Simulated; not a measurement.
**InSe (P-6m2): converging the G0W0 gap**

Wanted: a G0W0 gap for InSe (P-6m2) that is converged in bands and cutoff, or an estimate of the limit.

Method: G0W0 on LDA, plane waves, PAW; PAW set soft_1.

### Step 1. Starting point

The structure is hexagonal, space group P-6m2 (No. 187). Conventional cell: a = 4.047 Å, b = 4.047 Å, c = 18.052 Å, α = 90.00°, β = 90.00°, γ = 120.00°. Nearest to In lie 3 Se at 2.65 Å and 1 In at 2.79 Å. In has 3 Se at 2.65 Å and 1 In at 2.79 Å nearest. Se has 3 In at 2.65 Å nearest. Nearest to Se lie 3 In at 2.65 Å. Farther neighbours and most contacts between anions are not listed.

The cell and positions are those that the Materials Project relaxed with its own functionals (PBE, PBE+U or r2SCAN), kept fixed.

### Step 2. 175 empty bands, screening to 45 eV

G0W0 replaces the xc potential by the self-energy, built once from these orbitals. Only a window of levels is corrected, while the sums run over the empty bands that the input names. This step takes PAW set soft_1 files.

Input file input.yaml:

```yaml
crystal:
  lattice:
    - [4.0473293151, 0.0, 0.0]
    - [-2.0236646576, 3.5050900044, 0.0]
    - [0.0, 0.0, 18.05206491]
  atoms:
    - { symbol: In, position: [0.0, 0.0, 0.57739368] }
    - { symbol: In, position: [0.0, 0.0, 0.42260632] }
    - { symbol: In, position: [0.33333333, 0.66666667, 0.92260951] }
    - { symbol: In, position: [0.33333333, 0.66666667, 0.07739049] }
    - { symbol: Se, position: [0.66666667, 0.33333333, 0.85300007] }
    - { symbol: Se, position: [0.66666667, 0.33333333, 0.14699993] }
    - { symbol: Se, position: [0.33333333, 0.66666667, 0.64701572] }
    - { symbol: Se, position: [0.33333333, 0.66666667, 0.35298428] }
kpoints:
  mp_grid: { grid: [6, 6, 2] }
hamiltonian:
  xc: lda
  pseudopotentials: { kind: paw, paw: { folder: soft_1 }, xc_functional: pbe }
scf:
  occupations: { method: fixed }
gw:
  n_empty_bands: 175
  ecut_chi: 45
  qp_bands: [v2, c2]
  qp_kpoints: band_edges
  screening: { model: contour_deformation }
```

Run with:

```sh
dft run input.yaml --threads 3 --pin off --max-ram 92160MiB --backend cuda --events-out ev --progress --plain --runs-dir out --devices 1 --max-vram 13GiB
```

Numbers of over 12 decimals in the logs are rounded to 6 here.

Output:

```text
GPUs: using 1 of 1 available (devices: 1).
Engine: dft, x86_64-unknown-linux-gnu
Pseudopotentials: kind: paw
Pseudopotential: In, paw, valence charge 13, recommended cutoff 420 eV (normal), soft_1/In.paw
Pseudopotential: Se, paw, valence charge 16, recommended cutoff 420 eV (normal), soft_1/Se.paw
Functional definition: SPW92
  exchange = slater_x
  correlation = pw_c
device memory: the entry about to start is reckoned to put 4.4 GiB on a device that reports 44.1 GiB free (of which the cap on the GPU budget leaves the run 13.0 GiB)
GPU FFT provider: cuFFT
GPU libraries: cuBLAS 13.8.2, cuFFT 12.4.0, cuSOLVER 12.3.4
Crystal: 8 atoms, lattice volume = 256.091 Å³
Basis set: ecut = 420 eV, 4981 PW (Γ)
Bands: 70, of which v1, the nominal top of the filled ones, is band 58 counted from 1 (57 counted from 0)
Symmetry: 12 space group operations
Space group: P-6m2 (ITA 187), of the structure as read, at distance tolerance 6.4e-5 Å
k-points: 14 of 72 (time reversal used)
Non-local potential: In, projectors of the file, l = 0: 2, l = 1: 2, l = 2: 2, l = 3: 1
Non-local potential: Se, projectors of the file, l = 0: 2, l = 1: 2, l = 2: 3, l = 3: 1
PAW form: soft (Blöchl's): semilocal exchange-correlation on the pseudo side does not see the compensation charge
PAW frozen core: In, regenerated for the run's functional, and the local potential with it (the file was generated under x = pbe(κ = 0.804, μ = 0.219515), c = pbe(β = 0.066725))
PAW frozen core: Se, regenerated for the run's functional, and the local potential with it (the file was generated under x = pbe(κ = 0.804, μ = 0.219515), c = pbe(β = 0.066725))
PAW one-centre angular grid: In, 590 points (default); XC on 64 Gauss nodes
PAW one-centre angular grid: Se, 590 points (default); XC on 64 Gauss nodes
Initial density: superposition of atomic densities (chi_scale 0.1, normalization cell, long waves kept (reshape's long-wave potential 0.79 eV rms))
Initial wavefunctions: pseudopotential atomic-orbital guess
GPU buffer pool allocated for 112500 grid points (all kernels)
GPU transforms: local potential and band sums: pruned to the plane-wave sphere, on 27×27×125
Functional: x = slater, c = lda
SCF iter   1: F=—  HF=-43370.926060 eV  |F-HF|=—  |Δ(HF+E_count)|=         —  Δρ=4.58e-2  dr2=3.01e1  ethr=3.10e-3  ⟨swp⟩=4.9  Hψ=3320  notcnv=0  defer=129
preconditioner: auto → Resta (q_TF=auto, 2.391 Å⁻¹)  ε∞=3.0  [insulator: Δε(μ)=0.476 eV  Ē_g=14.413 eV  n_scr=66 (ndim 8)  ℏωp=20.2 eV  f_vac=0.113  ε∞_Penn≈3.0]
SCF iter   2: F=—  HF=-43365.979229 eV  |F-HF|=—  |Δ(HF+E_count)|=    4.95e0  Δρ=1.89e-2  dr2=1.32e0  ethr=3.10e-3  ⟨swp⟩=4.4  Hψ=1951  notcnv=0  defer=129
SCF iter   3: F=—  HF=-43365.592339 eV  |F-HF|=—  |Δ(HF+E_count)|=   3.87e-1  Δρ=1.03e-2  dr2=2.26e-1  ethr=1.14e-3  ⟨swp⟩=3.1  Hψ=1902  notcnv=0  defer=133
SCF iter   4: F=—  HF=-43365.502423 eV  |F-HF|=—  |Δ(HF+E_count)|=   8.99e-2  Δρ=1.26e-3  dr2=1.17e-2  ethr=1.95e-4  ⟨swp⟩=2.0  Hψ=1218  notcnv=0  defer=134
SCF iter   5: F=—  HF=-43365.496955 eV  |F-HF|=—  |Δ(HF+E_count)|=   5.47e-3  Δρ=7.30e-4  dr2=1.87e-3  ethr=1.01e-5  ⟨swp⟩=2.8  Hψ=1735  notcnv=0  defer=140
SCF iter   6: F=—  HF=-43365.497261 eV  |F-HF|=—  |Δ(HF+E_count)|=   3.06e-4  Δρ=1.98e-4  dr2=4.29e-4  ethr=1.61e-6  ⟨swp⟩=2.0  Hψ=1067  notcnv=0  defer=140
SCF iter   7: F=—  HF=-43365.497219 eV  |F-HF|=—  |Δ(HF+E_count)|=   4.21e-5  Δρ=6.39e-5  dr2=4.90e-5  ethr=3.70e-7  ⟨swp⟩=2.0  Hψ=1019  notcnv=0  defer=103
SCF iter   8: F=—  HF=-43365.497214 eV  |F-HF|=—  |Δ(HF+E_count)|=   4.53e-6  Δρ=1.56e-5  dr2=1.07e-6  ethr=4.22e-8  ⟨swp⟩=2.8  Hψ=1441  notcnv=0  defer=100
SCF iter   9: F=—  HF=-43365.497214 eV  |F-HF|=—  |Δ(HF+E_count)|=   2.62e-7  Δρ=5.82e-6  dr2=3.91e-7  ethr=8.62e-11  ⟨swp⟩=11.5  Hψ=4512  notcnv=0
SCF iter  10: F=-43365.497214 eV  HF=-43365.497214 eV  |F-HF|=2.68e-8  |Δ(HF+E_count)|=   3.69e-8  Δρ=2.47e-6  dr2=4.59e-8  ethr=8.62e-11  ⟨swp⟩=2.4  Hψ=2824  notcnv=0
SCF 1 converged in 10 iterations: F = -43365.497214 eV  dr2 = 4.59e-8
  greatest PAW one-centre occupation: 1.000 electrons in one spin orbital (limit 2), on the Se atom at site 7 (counted from 0), in its partial waves of l = 2
device memory: the entry about to start is reckoned to put 5.4 GiB (of the 5.5 GiB reckoned in all, the device holds 0.1 GiB already) on a device that reports 38.6 GiB free (of which the cap on the GPU budget leaves the run 12.9 GiB)
NSCF: frozen V_eff on 14 k-points
the band table was solved once the SCF had ended and its energy, with any forces and stress, was formed, with the checks that follow a solve (3628 applications of the Hamiltonian). They found nothing against the state; the energy, forces and stress were not computed again (output.eigenvalues in the input reference)
device memory: the entry about to start is reckoned to put 5.1 GiB on a device that reports 38.7 GiB free (of which the cap on the GPU budget leaves the run 13.0 GiB)
NSCF: frozen V_eff on 14 k-points
G₀W₀ screening: q 1/14
[... further progress lines ...]
SCF converged after 10 iterations
Free energy (F): -43365.497214 eV
Harris-Foulkes:  -43365.497214 eV  (|F-HF|=2.68e-8)
Internal energy: -43365.497214 eV  (E = F + TS)
E sigma→0 (E₀):  -43365.497214 eV
Fermi energy:    5.491006 eV
--- Per-component energies (eV) ---
  E_band       = -2005.748359
  E_kinetic    = 1319.043952
  E_local      = -17664.265544  (includes V_loc(G=0)·N_el)
  E_nonlocal   = -79.951905
  E_hartree    = 8516.492768
  E_xc         = -904.124009
  E_vxc        = -720.561362  (∫ρ·V_xc dr)
  E_paw        = -24461.021613  (= ΣΔE_a)
  E_vpaw       = -1893.000890  (= ΣTr[D̂ρ^β])
  E_aug_tail   = -0.001154  (compensation charges beyond the density's cutoff)
  E_ewald      = -10101.677288
  E_core_change = 10.007578  (= ΣΔE_core)
  E_smearing   = -0.000000  (= −TS)
  E_closure    = 0.000000  (closes the sum)
  Σ components = -43365.497214   (vs F -43365.497214, Δ=0.00e0)
--- Band table (eV; the first three rows and the last of 14) ---
  k-point 0: bands = [... 54 lower, 4.5056, 4.5555, 4.5555, 5.4910, 5.9908, 6.8453, 7.5478, 7.5955, ... 8 higher]
  k-point 1: bands = [... 54 lower, 4.5380, 4.5380, 4.8784, 4.8901, 6.5195, 6.5349, 7.5756, 7.5818, ... 8 higher]
  k-point 2: bands = [... 54 lower, 4.2199, 4.2917, 4.7796, 5.3647, 7.1797, 7.5679, 8.2338, 8.3645, ... 8 higher]
  k-point 13: bands = [... 54 lower, 3.6230, 3.7279, 3.9136, 4.0154, 7.5157, 7.5867, 7.9955, 8.0794, ... 8 higher]
--- G₀W₀: contour deformation, 7 samples at zero and on the imaginary axis and 2 off it, 72 q-points, 175 empty bands' worth ---
  eigenvalues of the whole cell's RPA ε∞ on this k-mesh (on a slab, of 1 + 4πα/V) = 8.2360, 8.2360, 10.8373; static W/v taken at q = 0 is 0.115919
  bands read: the sum over 233 bands ends inside a degenerate multiplet in 1 slot, whose members it reads at an even weight; the widest, k=0: bands 233 to 234 (counted from 1) at 1/2 each
  gw.qp_kpoints: band_edges: 11 of 14 stored k-points solved, in 1 pass; an edge of the gap read off the rows below is read off those points alone
    valence top: of the k-points left out ik 9 came nearest to being solved in a further pass, in band 57 (counted from 1, as in the quasiparticle table): it holds the edge there only if its correction is more favourable than any solved in that band by at least 0.570 eV; those differ by 0.155 eV
    conduction bottom: of the k-points left out ik 11 came nearest to being solved in a further pass, in band 59 (counted from 1, as in the quasiparticle table): it holds the edge there only if its correction is more favourable than any solved in that band by at least 1.374 eV; those differ by 0.440 eV
  `?` marks the rows in doubt; gw_qp.tsv's column doubts and the gw_qp event give each row's grounds
    ik  band        ε_KS         Σx   Σc(E_QP)       V_xc       Z   E_QP_lin       E_QP  E_QP is
     0    57      4.5555   -17.9809     2.0852   -15.9939  0.7369     4.6532     4.6537  root
     0    58      5.4910   -16.2662     1.4533   -14.9125  0.7453     5.5902     5.5906  root
     0    59      5.9908   -10.0121    -2.6636   -13.5822  0.7737     6.9099     6.8974  root
     0    60      6.8453   -10.8235    -2.8918   -14.7222  0.7559     7.8344     7.8523  root
     1    57      4.8784   -14.9649     1.3422   -13.7017  0.7387     4.9570     4.9573  root
     1    58      4.8901   -14.9802     1.3456   -13.7128  0.7388     4.9679     4.9683  root
     1    59      6.5195   -11.0065    -2.5509   -14.4606  0.7610     7.4225     7.4228  root
     1    60      6.5349   -11.0356    -2.5518   -14.4910  0.7606     7.4388     7.4385  root
     2    57      4.7796   -15.2713     1.6838   -13.5676  0.7366     4.7596     4.7596  root
     2    58      5.3647   -16.2882     1.5613   -14.8068  0.7446     5.4442     5.4445  root
     2    59      7.1797   -10.8203    -2.9350   -14.7620  0.7619     8.2100     8.1864  root
     2    60      7.5679   -11.2440    -3.1066   -15.4668  0.7508     8.6733     8.6841  root
     3    57      5.0902   -15.8693     1.6115   -14.2984  0.7414     5.1308     5.1309  root
     3    58      5.0934   -15.8618     1.6124   -14.2891  0.7414     5.1329     5.1331  root
     3    59      7.3645   -10.9763    -2.9987   -15.0193  0.7571     8.4178     8.4089  root
     3    60      7.3723   -10.9812    -2.9992   -15.0271  0.7570     8.4268     8.4190  root
     4    57      4.5938   -15.5321     1.7056   -13.8249  0.7380     4.5921     4.5921  root
     4    58      4.7391   -15.6565     1.6426   -14.0370  0.7413     4.7622     4.7622  root
     4    59      7.2132    -6.9158    -3.2051   -10.8432  0.7737     7.8770     7.9355  root
     4    60      7.3648   -10.0786    -3.2337   -14.3376  0.7617     8.4230     8.3901  root
     5    57      4.6725   -15.6274     1.6795   -13.9605  0.7396     4.6852     4.6852  root
     5    58      4.6822   -15.6601     1.6777   -13.9972  0.7398     4.6969     4.6970  root
     5    59      7.2784    -8.1583    -3.2568   -12.2308  0.7690     8.0999     8.0941  root
     5    60      7.3369    -8.0599    -3.2568   -12.1192  0.7682     8.1414     8.1394  root
[...]
8    58      5.0008   -16.0872     1.6662   -14.4689  0.7418     5.0485     5.0487  root
     8    59      7.8858   -11.0776    -3.3375   -15.5185  0.7496     9.0468     8.9891  root ?
     8    60      7.9502   -11.1857    -3.3016   -15.6778  0.7480     9.1255     9.1408  root
    12    57      3.9118   -14.8523     1.6693   -13.1482  0.7408     3.8771     3.8771  root
    12    58      3.9474   -14.9777     1.6836   -13.2657  0.7405     3.9189     3.9190  root
    12    59      7.5631    -6.8981    -3.1148   -10.6758  0.7675     8.1248     8.2260  root ?
    12    60      7.5716    -6.9089    -3.1091   -10.6786  0.7669     8.1309     8.2323  root ?
    13    57      3.9136   -14.8631     1.6708   -13.1578  0.7409     3.8791     3.8791  root
    13    58      4.0154   -15.5454     1.8432   -13.6811  0.7358     3.9943     3.9943  root
    13    59      7.5157    -7.0649    -3.1169   -10.8689  0.7684     8.1164     8.2029  root
    13    60      7.5867    -6.9941    -3.1141   -10.7735  0.7664     8.1528     8.2520  root
```

The job ended after 26 s (1 × NVIDIA H100 80GB HBM3 (shared by 6 runs) with 3 threads of AMD EPYC 7R13 (Zen 3), shared host; peak memory 1.5 GiB; 37 s of CPU time).

This step gave:

* bands summed: 233
* RPA ε∞ on this mesh (eigenvalues): 8.236, 8.236, 10.84
* plane waves in the screening matrix: 175
* q-points in the mesh: 72
* G0W0 gap on the mesh: 1.307 eV
* k of the valence top: 0, 0, 0
* k of the conduction bottom: 0, 0, 0
* starting gap on the mesh: 0.4998 eV
* Z at the valence top: 0.7453
* Z at the conduction bottom: 0.7737
* least direct G0W0 gap on the computed points: 1.307 eV

The gap on the mesh goes from 0.50 eV to 1.31 eV, a correction of +0.81 eV. Between the two edge states, bare exchange in place of the xc potential would open the gap by 4.92 eV, and correlation takes back 4.12 eV.

### Step 3. 496 empty bands, screening to 90 eV

Bands and screening cutoff are moved together, since each hides the error of the other.

input.yaml: that of step 2 with these lines changed.

```diff
@@ -22,4 +22,4 @@
 gw:
-  n_empty_bands: 175
-  ecut_chi: 45
+  n_empty_bands: 496
+  ecut_chi: 90
   qp_bands: [v2, c2]
```

Output:

```text
GPUs: using 1 of 1 available (devices: 1).
[...]
GPU FFT provider: cuFFT
GPU libraries: cuBLAS 13.8.2, cuFFT 12.4.0, cuSOLVER 12.3.4
Crystal: 8 atoms, lattice volume = 256.091 Å³
Basis set: ecut = 420 eV, 4981 PW (Γ)
Bands: 70, of which v1, the nominal top of the filled ones, is band 58 counted from 1 (57 counted from 0)
Symmetry: 12 space group operations
[...]
k-points: 14 of 72 (time reversal used)
[...]
GPU buffer pool allocated for 112500 grid points (all kernels)
[...]
SCF iter   1: F=—  HF=-43370.926060 eV  |F-HF|=—  |Δ(HF+E_count)|=         —  Δρ=4.58e-2  dr2=3.01e1  ethr=3.10e-3  ⟨swp⟩=4.9  Hψ=3320  notcnv=0  defer=129
[...]
SCF iter  10: F=-43365.497214 eV  HF=-43365.497214 eV  |F-HF|=2.68e-8  |Δ(HF+E_count)|=   3.69e-8  Δρ=2.47e-6  dr2=4.59e-8  ethr=8.62e-11  ⟨swp⟩=2.4  Hψ=2824  notcnv=0
SCF 1 converged in 10 iterations: F = -43365.497214 eV  dr2 = 4.59e-8
[...]
NSCF: frozen V_eff on 14 k-points
[...]
G₀W₀ screening: q 1/14
[... further progress lines ...]
SCF converged after 10 iterations
Free energy (F): -43365.497214 eV
[...]
Internal energy: -43365.497214 eV  (E = F + TS)
E sigma→0 (E₀):  -43365.497214 eV
Fermi energy:    5.491006 eV
[...]
--- Band table (eV; the first three rows and the last of 14) ---
  k-point 0: bands = [... 54 lower, 4.5056, 4.5555, 4.5555, 5.4910, 5.9908, 6.8453, 7.5478, 7.5955, ... 8 higher]
  k-point 1: bands = [... 54 lower, 4.5380, 4.5380, 4.8784, 4.8901, 6.5195, 6.5349, 7.5756, 7.5818, ... 8 higher]
[...]
0    58      5.4910   -16.2662     1.0882   -14.9125  0.7397     5.2204     5.2255  root
     0    59      5.9908   -10.0121    -2.8862   -13.5822  0.7703     6.5807     6.6747  root ?
     0    60      6.8453   -10.8235    -3.2124   -14.7222  0.7517     7.4616     7.5315  root
     1    57      4.8784   -14.9649     1.0305   -13.7017  0.7340     4.6411     4.6457  root
     1    58      4.8901   -14.9802     1.0333   -13.7128  0.7341     4.6512     4.6559  root
     1    59      6.5195   -11.0065    -2.7943   -14.4606  0.7567     7.0592     7.1793  root ?
     1    60      6.5349   -11.0356    -2.7947   -14.4910  0.7562     7.0740     7.1956  root ?
     2    57      4.7796   -15.2713     1.3758   -13.5676  0.7324     4.4400     4.4517  root
     2    58      5.3647   -16.2882     1.1974   -14.8068  0.7393     5.0743     5.0807  root
     2    59      7.1797   -10.8203    -3.2337   -14.7620  0.7577     7.8213     7.8877  root
[...]
4    59      7.2132    -6.9158    -3.5194   -10.8432  0.7722     7.6488     7.6212  root ?
[...]
5    59      7.2784    -8.1583    -3.4286   -12.2308  0.7667     7.8073     7.9222  root ?
     5    60      7.3369    -8.0599    -3.4252   -12.1192  0.7659     7.8536     7.9710  root ?
[...]
6    60      7.1061    -7.6399    -3.3835   -11.4148  0.7670     7.5198     7.4975  root ?
[...]
7    59      6.9722    -8.5841    -3.3220   -12.5525  0.7677     7.5031     7.6185  root ?
     7    60      7.0565    -8.7963    -3.3044   -12.7450  0.7656     7.5853     7.7008  root ?
[...]
13    57      3.9136   -14.8631     1.3593   -13.1578  0.7384     3.5540     3.5677  root
    13    58      4.0154   -15.5454     1.5217   -13.6811  0.7325     3.6597     3.6729  root
    13    59      7.5157    -7.0649    -3.4413   -10.8689  0.7667     7.8943     7.8783  root
    13    60      7.5867    -6.9941    -3.4353   -10.7735  0.7648     7.9440     7.9309  root
```

Wall time 76 s (1 × NVIDIA H100 80GB HBM3 (shared by 6 runs) with 3 threads); peak memory 2.6 GiB; 1.8 min of CPU time.

This step gave:

```yaml
bands_summed: 554
rpa_eps_infinity_on_this_mesh_eigenvalues: 8.124, 8.124, 10.80
plane_waves_in_the_screening_matrix: 501
q_points_in_the_mesh: 72
g0w0_gap_on_the_mesh: 1.449 eV
k_of_the_valence_top: 0, 0, 0
k_of_the_conduction_bottom: 0, 0, 0
starting_gap_on_the_mesh: 0.4998 eV
z_at_the_valence_top: 0.7397
z_at_the_conduction_bottom: 0.7703
least_direct_g0w0_gap_on_the_computed_points: 1.449 eV
```

Against the run with 6×6×2 mesh, 175 empty bands, screening to 45 eV, PAW set soft_1 files, the gap moves by +0.14 eV.

### Step 4. 1068 empty bands, screening to 150 eV

input.yaml: that of step 3 with these lines changed.

```diff
@@ -22,4 +22,4 @@
 gw:
-  n_empty_bands: 496
-  ecut_chi: 90
+  n_empty_bands: 1068
+  ecut_chi: 150.0
   qp_bands: [v2, c2]
```

Output:

```text
GPUs: using 1 of 1 available (devices: 1).
[...]
GPU FFT provider: cuFFT
GPU libraries: cuBLAS 13.8.2, cuFFT 12.4.0, cuSOLVER 12.3.4
Crystal: 8 atoms, lattice volume = 256.091 Å³
Basis set: ecut = 420 eV, 4981 PW (Γ)
Bands: 70, of which v1, the nominal top of the filled ones, is band 58 counted from 1 (57 counted from 0)
Symmetry: 12 space group operations
[...]
k-points: 14 of 72 (time reversal used)
[...]
12    60      7.5716    -6.9089    -3.5218   -10.6786  0.7648     7.8242     7.8196  root
    13    57      3.9136   -14.8631     1.0864   -13.1578  0.7377     3.3995     3.2947  root ?
    13    58      4.0154   -15.5454     1.2401   -13.6811  0.7317     3.4943     3.3913  root ?
    13    59      7.5157    -7.0649    -3.5381   -10.8689  0.7662     7.7872     7.7816  root
    13    60      7.5867    -6.9941    -3.5287   -10.7735  0.7643     7.8422     7.8374  root
[key lines of the parts left out:]
SCF converged after 10 iterations
Free energy (F): -43365.497214 eV
Fermi energy:    5.491006 eV
```

Run time: 5.3 min. Hardware: 1 × NVIDIA H100 80GB HBM3 (shared by 6 runs) with 3 threads; peak memory 5.8 GiB.

Numbers from this step:

```
bands summed                                 : 1126
RPA ε∞ on this mesh (eigenvalues)            : 8.112, 8.112, 10.80
plane waves in the screening matrix          : 1027
G0W0 gap on the mesh                         : 1.454 eV
k of the valence top                         : 0, 0, 0
k of the conduction bottom                   : 0, 0, 0
starting gap on the mesh                     : 0.4998 eV
least direct G0W0 gap on the computed points : 1.454 eV
```

Against the run with 6×6×2 mesh, 496 empty bands, screening to 90 eV, PAW set soft_1 files, the gap moves by +0.004 eV.

(Continued in part 2 of 2.)

[Paths, hosts, dates, memory and timing lines, banners, echoed tables and standing remarks are left out of the program output.]

[Logs are printed without paths, hosts, clocks, repeated set-up lines and the standing remarks that a program may print on its own settings, such as how far it seeks lower states.]

[Runs of the session that timed out or met a known fault of the program may be left out.]

[Cells called generated may have been cut or substituted from an entry of the Crystallography Open Database or the Materials Project.]

[Hosts, paths, dates, database ids (printed as entryN), source tags and the programs' standing remarks are cut or masked in the printed files.]
